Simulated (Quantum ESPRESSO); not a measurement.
## CoS2 monolayer: does it carry moments?

Aim: find out whether CoS2 monolayer keeps magnetic moments.

Method: PBE with U = 2.8 eV on Co d, ortho-atomic projectors; plane waves, U on orthogonalised atomic orbitals unless named otherwise, collinear spin, no spin–orbit coupling, in Quantum ESPRESSO 7.5.

### Step 1. Set-up

The cell holds 3 atoms: 1 Co and 2 S. Cell: a = 3.210 Å, b = 3.210 Å, c = 17.539 Å, α = 90.0°, β = 90.0°, γ = 120.0°. It derives from CoS2. one layer cut from the bulk crystal, unrelaxed, 15 A of vacuum. Vacuum lies along c.

The cell comes from a database of computed structures, and need not be the one that the compound takes in experiment.

### Step 2. Probe run

One run in the crystal's own cell, under PBE with U = 2.8 eV on Co d, ortho-atomic projectors, Quantum ESPRESSO with GBRV potentials, shows which elements keep a moment. Transition or f elements with 0.3 μB or more enter the spin model; moments induced on other atoms do not.

File pw.in:

```
&control
  calculation = 'scf'
  prefix = 'pw'
  outdir = './tmp/'
  pseudo_dir = './pseudo/'
  verbosity = 'low'
/
&system
  ibrav = 0
  nat = 3
  ntyp = 2
  ecutwfc = 45
  ecutrho = 360
  nbnd = 25
  occupations = 'smearing'
  smearing = 'fd'
  degauss = 0.00367493
  nspin = 2
  starting_magnetization(1) = 0.1765
/
&electrons
  conv_thr = 7.5e-09
  electron_maxstep = 120
  mixing_beta = 0.3
  mixing_mode = 'plain'
/
ATOMIC_SPECIES
  Co 58.9332 Co.upf
  S 32.0600 S.upf
CELL_PARAMETERS angstrom
  3.20972585 0.00000000 0.00000000
  -1.60486293 2.77970413 0.00000000
  0.00000000 0.00000000 17.53873500
ATOMIC_POSITIONS crystal
  Co 0.00000000 0.00000000 0.50000000
  S 0.33333333 0.66666667 0.57237500
  S 0.66666667 0.33333333 0.42762500
K_POINTS automatic
  9 9 1 0 0 0
HUBBARD {ortho-atomic}
U Co-3d 2.8
```

Run with:

```
OMP_NUM_THREADS=1 mpirun -n 4 pw.x -nk 4 -in pw.in > pw.out
```

Output:

```text
Program PWSCF v.7.5 starts
[...]
unit-cell volume          =    1055.9938 (a.u.)^3
     number of atoms/cell      =            3
[...]
number of electrons       =        29.00
     number of Kohn-Sham states=           25
     kinetic-energy cutoff     =      45.0000  Ry
     charge density cutoff     =     360.0000  Ry
     scf convergence threshold =      7.5E-09
[...]
Exchange-correlation=  SLA  PW   PBX  PBC
[...]
Hubbard projectors: ortho-atomic
     Hubbard parameters of DFT+U (Dudarev formulation) in eV:
[...]
atomic species   magnetization
[...]
12 Sym. Ops., with inversion, found
[...]
number of k points=    12  Fermi-Dirac smearing, width (Ry)=  0.0037
[...]
Number of occupied Hubbard levels =    7.0000
     Atomic wfc used for Hubbard projectors are orthogonalized
[...]
iteration #  1     ecut=    45.00 Ry     beta= 0.30
[...]
Number of occupied Hubbard levels =    5.0311
[...]
total energy              =    -344.05067915 Ry
     estimated scf accuracy    <       7.52902946 Ry
     total magnetization       =     3.68 Bohr mag/cell
     absolute magnetization    =     3.69 Bohr mag/cell
     iteration #  2     ecut=    45.00 Ry     beta= 0.30
[...]
total energy              =    -345.62143081 Ry
     estimated scf accuracy    <      12.86315737 Ry
     total magnetization       =     0.26 Bohr mag/cell
     absolute magnetization    =     0.29 Bohr mag/cell
     iteration #  3     ecut=    45.00 Ry     beta= 0.30
[...]
total energy              =    -346.49600408 Ry
     estimated scf accuracy    <       0.16817413 Ry
     total magnetization       =     1.55 Bohr mag/cell
     absolute magnetization    =     1.91 Bohr mag/cell
[...]
total energy              =    -346.59420525 Ry
[...]
iteration # 22     ecut=    45.00 Ry     beta= 0.30
[...]
total energy              =    -346.59420534 Ry
     estimated scf accuracy    <       0.00000006 Ry
     total magnetization       =    -0.00 Bohr mag/cell
     absolute magnetization    =     0.00 Bohr mag/cell
     iteration # 23     ecut=    45.00 Ry     beta= 0.30
[...]
Magnetic moment per site  (integrated on atomic sphere of radius R)
     atom   1 (R=0.289)  charge= 15.1249  magn= -0.0002
     atom   2 (R=0.289)  charge=  3.5965  magn= -0.0002
     atom   3 (R=0.289)  charge=  3.5965  magn= -0.0002
     End of self-consistent calculation
     =================== HUBBARD OCCUPATIONS ===================
     ------------------------ ATOM    1 ------------------------
     Tr[ns(  1)] (up, down, total) =   3.87800  3.87813  7.75613
     Atomic magnetic moment for atom   1 =  -0.00013
     SPIN  1
     eigenvalues:
       0.530  0.530  0.930  0.930  0.956
     eigenvectors (columns):
       0.000 -0.000 -0.000  0.000 -1.000
      -0.318 -0.763 -0.539 -0.162 -0.000
[...]
occupation matrix ns (before diag.):
[...]
SPIN  2
     eigenvalues:
[...]
eigenvectors (columns):
[...]
occupation matrix ns (before diag.):
[...]
-0.000  0.000 -0.186  0.804  0.000
      -0.000 -0.186 -0.000  0.000  0.804
     Number of occupied Hubbard levels =    7.7561
 ------ SPIN UP ------------
          k = 0.0000 0.0000 0.0000 (  5459 PWs)   bands (ev):
   -95.8056 -59.1229 -59.1229 -59.0973 -16.0691 -14.1745  -6.7620  -4.9522
    -4.9522  -3.4133  -3.4133  -2.6288  -2.4725  -0.8873  -0.8873   1.4783
     1.4783   3.8402   4.1976   4.8663   5.5889   6.5195   7.3873   8.0293
     8.0293
          k = 0.0000 0.1283 0.0000 (  5417 PWs)   bands (ev):
[...]
8.5955
          k = 0.0000 0.2566 0.0000 (  5411 PWs)   bands (ev):
[...]
8.8035
[...]
------ SPIN DOWN ----------
[...]
k = 0.2222 0.5132 0.0000 (  5353 PWs)   bands (ev):
[...]
9.3909
          k = 0.3333 0.5774 0.0000 (  5376 PWs)   bands (ev):
[...]
-6.4427  -4.5573  -4.0195  -4.0195  -3.2301  -2.3418  -2.3418   0.3449
     0.3449   5.7879   7.3070   7.3070   8.5645   9.5508   9.5508   9.7593
    10.6420
     the Fermi energy is    -1.7493 ev
!    total energy              =    -346.59420535 Ry
     estimated scf accuracy    <          4.1E-09 Ry
     smearing contrib. (-TS)   =      -0.00129718 Ry
     internal energy E=F+TS    =    -346.59290817 Ry
     The total energy is F=E-TS. E is the sum of the following terms:
     one-electron contribution =   -1433.38621828 Ry
     hartree contribution      =     718.42677054 Ry
     xc contribution           =     -49.52000336 Ry
     ewald contribution        =     417.74882505 Ry
     Hubbard energy            =       0.13771788 Ry
     total magnetization       =    -0.00 Bohr mag/cell
     absolute magnetization    =     0.00 Bohr mag/cell
     convergence has been achieved in  23 iterations
=------------------------------------------------------------------------------=
   JOB DONE.
=------------------------------------------------------------------------------=
```

The job ended after 48 s (4 MPI ranks of Arm Neoverse V1, shared host; peak memory 0.91 GiB).

No atom keeps a moment above 0.05 μB.

The run ends non-magnetic; no element reaches 0.3 μB.

### Step 3. Parallel start

The parallel start is run again with a narrower occupation width, which is kinder to small moments.

Changes to pw.in since step 2:

```diff
@@ -16,3 +16,3 @@
   smearing = 'fd'
-  degauss = 0.00367493
+  degauss = 0.00293995
   nspin = 2
```

Output:

```text
[banner, memory and clock lines left out]
Program PWSCF v.7.5 starts
[...]
unit-cell volume          =    1055.9938 (a.u.)^3
     number of atoms/cell      =            3
[...]
number of electrons       =        29.00
     number of Kohn-Sham states=           25
     kinetic-energy cutoff     =      45.0000  Ry
     charge density cutoff     =     360.0000  Ry
     scf convergence threshold =      7.5E-09
[...]
Exchange-correlation=  SLA  PW   PBX  PBC
[...]
Hubbard projectors: ortho-atomic
     Hubbard parameters of DFT+U (Dudarev formulation) in eV:
[...]
atomic species   magnetization
[...]
12 Sym. Ops., with inversion, found
[...]
number of k points=    12  Fermi-Dirac smearing, width (Ry)=  0.0029
[...]
Number of occupied Hubbard levels =    7.0000
     Atomic wfc used for Hubbard projectors are orthogonalized
[...]
iteration #  1     ecut=    45.00 Ry     beta= 0.30
[...]
Number of occupied Hubbard levels =    5.0314
[...]
total energy              =    -344.05195110 Ry
     estimated scf accuracy    <       7.52589718 Ry
     total magnetization       =     3.69 Bohr mag/cell
     absolute magnetization    =     3.70 Bohr mag/cell
     iteration #  2     ecut=    45.00 Ry     beta= 0.30
[...]
total energy              =    -345.62100515 Ry
     estimated scf accuracy    <      12.85930650 Ry
     total magnetization       =     0.26 Bohr mag/cell
     absolute magnetization    =     0.30 Bohr mag/cell
     iteration #  3     ecut=    45.00 Ry     beta= 0.30
[...]
total energy              =    -346.49557094 Ry
     estimated scf accuracy    <       0.16819974 Ry
     total magnetization       =     1.55 Bohr mag/cell
     absolute magnetization    =     1.90 Bohr mag/cell
[...]
total energy              =    -346.59397187 Ry
[...]
iteration # 23     ecut=    45.00 Ry     beta= 0.30
[...]
total energy              =    -346.59397194 Ry
     estimated scf accuracy    <       0.00000001 Ry
     total magnetization       =     0.00 Bohr mag/cell
     absolute magnetization    =     0.00 Bohr mag/cell
     iteration # 24     ecut=    45.00 Ry     beta= 0.30
[...]
Magnetic moment per site  (integrated on atomic sphere of radius R)
     atom   1 (R=0.289)  charge= 15.1251  magn=  0.0001
     atom   2 (R=0.289)  charge=  3.5964  magn=  0.0002
     atom   3 (R=0.289)  charge=  3.5964  magn=  0.0002
     End of self-consistent calculation
     =================== HUBBARD OCCUPATIONS ===================
     ------------------------ ATOM    1 ------------------------
     Tr[ns(  1)] (up, down, total) =   3.87823  3.87812  7.75635
     Atomic magnetic moment for atom   1 =   0.00011
     SPIN  1
     eigenvalues:
       0.530  0.530  0.931  0.931  0.957
     eigenvectors (columns):
       0.000 -0.000 -0.000  0.000 -1.000
      -0.318 -0.763 -0.539 -0.162 -0.000
[...]
occupation matrix ns (before diag.):
[...]
SPIN  2
     eigenvalues:
[...]
eigenvectors (columns):
[...]
occupation matrix ns (before diag.):
[...]
-0.000  0.000 -0.186  0.803  0.000
      -0.000 -0.186 -0.000  0.000  0.803
     Number of occupied Hubbard levels =    7.7564
 ------ SPIN UP ------------
          k = 0.0000 0.0000 0.0000 (  5459 PWs)   bands (ev):
   -95.8050 -59.1233 -59.1233 -59.0950 -16.0705 -14.1760  -6.7630  -4.9526
    -4.9526  -3.4133  -3.4133  -2.6296  -2.4735  -0.8889  -0.8889   1.4778
     1.4778   3.8402   4.1976   4.8663   5.5882   6.5194   7.3870   8.0282
     8.0282
          k = 0.0000 0.1283 0.0000 (  5417 PWs)   bands (ev):
[...]
8.5943
          k = 0.0000 0.2566 0.0000 (  5411 PWs)   bands (ev):
[...]
8.8031
[...]
------ SPIN DOWN ----------
[...]
k = 0.2222 0.5132 0.0000 (  5353 PWs)   bands (ev):
[...]
9.3912
          k = 0.3333 0.5774 0.0000 (  5376 PWs)   bands (ev):
[...]
-6.4431  -4.5579  -4.0193  -4.0193  -3.2294  -2.3412  -2.3412   0.3452
     0.3452   5.7878   7.3069   7.3069   8.5645   9.5507   9.5507   9.7590
    10.6421
     the Fermi energy is    -1.7489 ev
!    total energy              =    -346.59397196 Ry
     estimated scf accuracy    <          5.2E-09 Ry
     smearing contrib. (-TS)   =      -0.00082945 Ry
     internal energy E=F+TS    =    -346.59314251 Ry
     The total energy is F=E-TS. E is the sum of the following terms:
     one-electron contribution =   -1433.38559166 Ry
     hartree contribution      =     718.42609791 Ry
     xc contribution           =     -49.52008081 Ry
     ewald contribution        =     417.74882505 Ry
     Hubbard energy            =       0.13760700 Ry
     total magnetization       =     0.00 Bohr mag/cell
     absolute magnetization    =     0.00 Bohr mag/cell
     convergence has been achieved in  24 iterations
```

Run time: 49 s. Hardware: 4 MPI ranks; peak memory 0.91 GiB; 3.3 min of CPU time.

No atom keeps a moment above 0.05 μB.

The run ends non-magnetic.

### Step 4. Compensated q=(0,1/2,0) +− start

Some crystals lose a parallel moment but keep an opposed one, so this pattern is tried.

File pw.in:

```
&control
  calculation = 'scf'
  prefix = 'pw'
  outdir = './tmp/'
  pseudo_dir = './pseudo/'
  verbosity = 'low'
/
&system
  ibrav = 0
  nat = 6
  ntyp = 3
  ecutwfc = 45
  ecutrho = 360
  nbnd = 41
  occupations = 'smearing'
  smearing = 'fd'
  degauss = 0.00293995
  nspin = 2
  starting_magnetization(1) = 0.1765
  starting_magnetization(2) = -0.1765
/
&electrons
  conv_thr = 1.5e-08
  electron_maxstep = 120
  mixing_beta = 0.3
  mixing_mode = 'plain'
/
ATOMIC_SPECIES
  Co1 58.9332 Co.upf
  Co2 58.9332 Co.upf
  S 32.0600 S.upf
CELL_PARAMETERS angstrom
  3.20972585 0.00000000 0.00000000
  -3.20972585 5.55940826 0.00000000
  0.00000000 0.00000000 17.53873500
ATOMIC_POSITIONS crystal
  Co1 0.00000000 0.00000000 0.50000000
  Co2 0.00000000 0.50000000 0.50000000
  S 0.33333333 0.33333333 0.57237500
  S 0.33333333 0.83333333 0.57237500
  S 0.66666667 0.16666667 0.42762500
  S 0.66666667 0.66666667 0.42762500
K_POINTS automatic
  10 5 1 0 0 0
HUBBARD {ortho-atomic}
U Co1-3d 2.8
U Co2-3d 2.8
```

Output:

```text
[banner, memory and clock lines left out]
Program PWSCF v.7.5 starts
[...]
unit-cell volume          =    2111.9877 (a.u.)^3
     number of atoms/cell      =            6
[...]
number of electrons       =        58.00
     number of Kohn-Sham states=           41
     kinetic-energy cutoff     =      45.0000  Ry
     charge density cutoff     =     360.0000  Ry
[...]
The total energy is F=E-TS. E is the sum of the following terms:
     one-electron contribution =   -2866.77430172 Ry
     hartree contribution      =    1436.85527391 Ry
     xc contribution           =     -99.04006926 Ry
     ewald contribution        =     835.49765009 Ry
     Hubbard energy            =       0.27555393 Ry
     total magnetization       =     0.00 Bohr mag/cell
     absolute magnetization    =     0.00 Bohr mag/cell
     convergence has been achieved in  27 iterations
[key lines of the parts left out:]
!    total energy              =    -693.18762096 Ry
the Fermi energy is    -1.7476 ev
```

Elapsed: 4.8 min, on 4 MPI ranks; peak memory 1.9 GiB.

No atom keeps a moment above 0.05 μB.

The run ends non-magnetic.

### Step 5. Results

```
start “parallel +”                 : non-magnetic
start “compensated q=(0,1/2,0) +−” : non-magnetic
```

CoS2 monolayer keeps no moment at this level from any start that finished.

[Logs and program files are shortened in this print: banners, set-up blocks, solver, clock and traceback lines can be left out without a mark of their own.]

[Logs are printed without paths, hosts, clocks, repeated set-up lines and the standing remarks that a program may print on its own settings, such as how far it seeks lower states.]

[Hosts, paths, dates, database ids (printed as entryN), source tags and the programs' standing remarks are cut or masked in the printed files.]

[Where a cell is said to come from a database of computed structures, the database is the Materials Project.]
